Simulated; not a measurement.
**CeIn5Rh: the Hubbard U worked by hand**

Given the printed responses of CeIn5Rh, obtain U by hand and check it against the program.

Main program and level: unnamed code; PBE, U by linear response; plane waves, U on orthogonalised atomic orbitals unless named otherwise, collinear spin, no spin–orbit coupling.

In doubt: warnings of the run leave room for a lower electronic state (step 2), so energies may not be the lowest and differences between runs may mislead; a part-filled 4f shell, where there is one, can sit in one of many states, so energies may not be the lowest and differences between runs may mislead.

**1. The structure**

Symmetry: P4/mmm, No. 123, tetragonal system. The conventional cell has a = 4.696 Å, b = 4.696 Å, c = 7.536 Å, α = 90.00°, β = 90.00°, γ = 90.00°. Ce has 12 In at 3.28 to 3.32 Å nearest. In has 8 In at 3.28 Å and 4 Ce at 3.32 Å nearest. In has 2 Rh at 2.77 Å and 7 In at 2.94 to 3.32 Å and 2 Ce at 3.28 Å nearest. Rh has 8 In at 2.77 Å nearest. Farther neighbours are not listed.

The cell comes from a database of computed structures, and need not be the one that the compound takes in experiment.

Open 4f shells have many stationary orbital fillings and no spin–orbit coupling acts here, so energy differences of a few meV can stem from the filling and not from the order.

**2. The response run**

Input file input.yaml:

```yaml
crystal:
  lattice:
    - [4.69550091, 0.0, 0.0]
    - [0.0, 4.69550091, 0.0]
    - [0.0, 0.0, 7.5362368]
  atoms:
    - { symbol: Ce, position: [0.0, 0.0, 0.0], spin: 1.1 }
    - { symbol: In, position: [0.5, 0.5, 0.0] }
    - { symbol: In, position: [0.5, 0.0, 0.69518255] }
    - { symbol: In, position: [0.0, 0.5, 0.30481745] }
    - { symbol: In, position: [0.5, 0.0, 0.30481745] }
    - { symbol: In, position: [0.0, 0.5, 0.69518255] }
    - { symbol: Rh, position: [0.0, 0.0, 0.5] }
magnetization:
  spin_polarized: true
kpoints:
  mp_grid: { grid: [6, 6, 4] }
hamiltonian:
  xc: pbe
  hubbard:
    sites: [{ species: Ce, l: f, u_eff: linear-response }]
    projectors: ortho-atomic
    lr: { qmesh: [2, 2, 1] }
scf:
  occupations: { method: fermi_dirac, width: 0.1 }
output:
  eigenvalues: true
```

On the command line:

```
> dft run input.yaml --threads 4 --pin off --max-ram 14336MiB --backend cpu --events-out ev --progress --plain --runs-dir out
```

Numbers of over 12 decimals in the logs are rounded to 6 here.

Log:

```text
Engine: dft, aarch64-unknown-linux-gnu
Pseudopotentials: kind: paw
Pseudopotential: Ce, paw, valence charge 12, recommended cutoff 420 eV (normal), Ce.paw
Pseudopotential: In, paw, valence charge 13, recommended cutoff 420 eV (normal), In.paw
Pseudopotential: Rh, paw, valence charge 17, recommended cutoff 420 eV (normal), Rh.paw
Functional definition: PBE
  parameter kappa = 0.804
[...]
k-point 1 ↑: bands = [... 43 lower, 10.9775, 10.9775, 12.3130, 12.5921, 12.9566, 12.9566, 14.5443, 14.5933, ... 7 higher]
  k-point 2 ↑: bands = [... 43 lower, 10.8464, 10.8464, 11.4547, 12.8790, 12.8790, 12.9042, 14.5429, 15.2347, ... 7 higher]
  k-point 29 ↓: bands = [... 43 lower, 10.9702, 10.9702, 11.4017, 11.7324, 11.7324, 13.3465, 14.9025, 14.9025, ... 7 higher]
Occupation matrices written to <dir>
[key lines of the parts left out:]
SCF converged after 14 iterations
Magnetization: 0.9970 μB (47.4985 up, 46.5015 down)
Free energy (F): -40970.173319 eV
Fermi energy:    12.615508 eV
```

Elapsed: 6.2 min, on 4 threads of Arm Neoverse V2, shared host; peak memory 2.5 GiB.

The cell holds one Ce shell, so at each wavevector the bare response χ₀ and the screened one χ are single numbers (electrons per eV of shift):

| q (fractions) | weight | χ₀ | χ |
| --- | --- | --- | --- |
| 0 0 0 | 0.25 | -1.466 | -0.1692 |
| 0 -0.5 0 | 0.5 | -3.928 | -0.1782 |
| -0.5 -0.5 0 | 0.25 | -4.197 | -0.1763 |

**3. U from the wavevectors**

In the supercell that the mesh stands for, the matrices χ₀ and χ are diagonal in q. The on-site element of χ₀⁻¹ − χ⁻¹ is then the weighted mean of 1/χ₀(q) − 1/χ(q):

| q | 1/χ₀ | 1/χ | difference (eV) | × weight |
| --- | --- | --- | --- | --- |
| 0 0 0 | -0.682 | -5.910 | 5.228 | 1.307 |
| 0 -0.5 0 | -0.255 | -5.612 | 5.357 | 2.679 |
| -0.5 -0.5 0 | -0.238 | -5.672 | 5.434 | 1.358 |

The sum is U = 5.34 eV.

**4. A self-consistent U**

Changes to input.yaml since step 2:

```diff
@@ -20,5 +20,5 @@
   hubbard:
-    sites: [{ species: Ce, l: f, u_eff: linear-response }]
+    sites: [{ species: Ce, l: f, u_eff: self-consistent }]
     projectors: ortho-atomic
-    lr: { qmesh: [2, 2, 1] }
+    lr: { max_cycles: 12 }
 scf:
```

Log:

```text
[...]
LR-U cycle 1: input U_eff = [0.000] eV
Crystal: 7 atoms, lattice volume = 166.157 Å³
Basis set: ecut = 420 eV, 3249 PW (Γ)
Bands: 58, of which v1, the nominal top of the filled ones, is band 47 counted from 1 (46 counted from 0)
Symmetry: 16 space group operations
[...]
k-points: 30 of 144
[...]
k-point 1 ↑: bands = [... 43 lower, 10.9732, 10.9732, 12.2928, 12.6430, 12.9334, 12.9334, 14.4392, 14.4392, ... 7 higher]
  k-point 2 ↑: bands = [... 43 lower, 10.8455, 10.8455, 11.4394, 12.8448, 12.8448, 12.9358, 14.5505, 14.7254, ... 7 higher]
  k-point 29 ↓: bands = [... 43 lower, 10.9671, 10.9671, 11.3933, 11.7341, 11.7341, 13.3451, 14.7248, 14.7248, ... 7 higher]
Occupation matrices written to <dir>
[key lines of the parts left out:]
Converged-ψ floor refinement (derivative, response, wavefunction or occupation consumer): ⟨swp⟩=2.3  Hψ=6730  notcnv=0
SCF converged after 33 iterations
Magnetization: 0.9933 μB (47.4966 up, 46.5034 down)
Free energy (F): -40970.224517 eV
Fermi energy:    12.603830 eV
```

Elapsed: 4.5 min, on 4 threads; peak memory 1.1 GiB; 18 min of CPU time.

This run (PBE, one cell, self-consistent) fed each U back as the input of the next response:

| cycle | U in (eV) | U out (eV) |
| --- | --- | --- |
| 1 | 0 | 5.227 |
| 2 | 5.227 | 3.941 |
| 3 | 3.941 | 4.255 |
| last | ? | ? |

Take U out as linear in U in through cycles 2 and 3: the slope is (4.255 − 3.941) / (3.941 − 5.227) = -0.244, and the fixed point U = (3.941 − (-0.244) × 5.227) / (1 − (-0.244)) = 4.19 eV.

**5. What came out**

| Property | Result |
| --- | --- |
| U by hand | 5.34 eV |
| the program's plain matrix element | 5.34 eV |
| the U that it reports | 5.38 eV |
| fixed point from cycles 2 and 3 | 4.19 eV |
| U after 6 cycles | 4.19 eV |

The hand sum gives 5.34 eV against the program's plain element of 5.34 eV; it reports 5.38 eV, after a correction for the finite mesh. The point q = 0 alone, where all images are shifted together, would give 5.23 eV. Inverting the averaged responses instead, 1/⟨χ₀⟩ − 1/⟨χ⟩ = 5.40 eV, leaves out how a shift on one site moves its neighbours. The line through two cycles predicts 4.19 eV; the run ended at 4.19 eV after 6 cycles. A slope between −1 and 0 makes the cycles close in from both sides. That run uses one cell, so its U is not converged with the distance between images. U belongs to the state on which the response was measured and to the projectors (ortho-atomic); the state printed in the log is the closing SCF at the computed U. Open 4f shells have many stationary orbital fillings and no spin–orbit coupling acts here, so energy differences of a few meV can stem from the filling and not from the order.

[Logs and program files are shortened in this print: banners, set-up blocks, solver, clock and traceback lines can be left out without a mark of their own.]

[Logs are printed without paths, hosts, clocks, repeated set-up lines and the standing remarks that a program may print on its own settings, such as how far it seeks lower states.]

[Hosts, paths, dates, database ids (printed as entryN), source tags and the programs' standing remarks are cut or masked in the printed files.]

[Where a cell is said to come from a database of computed structures, the database is the Materials Project.]
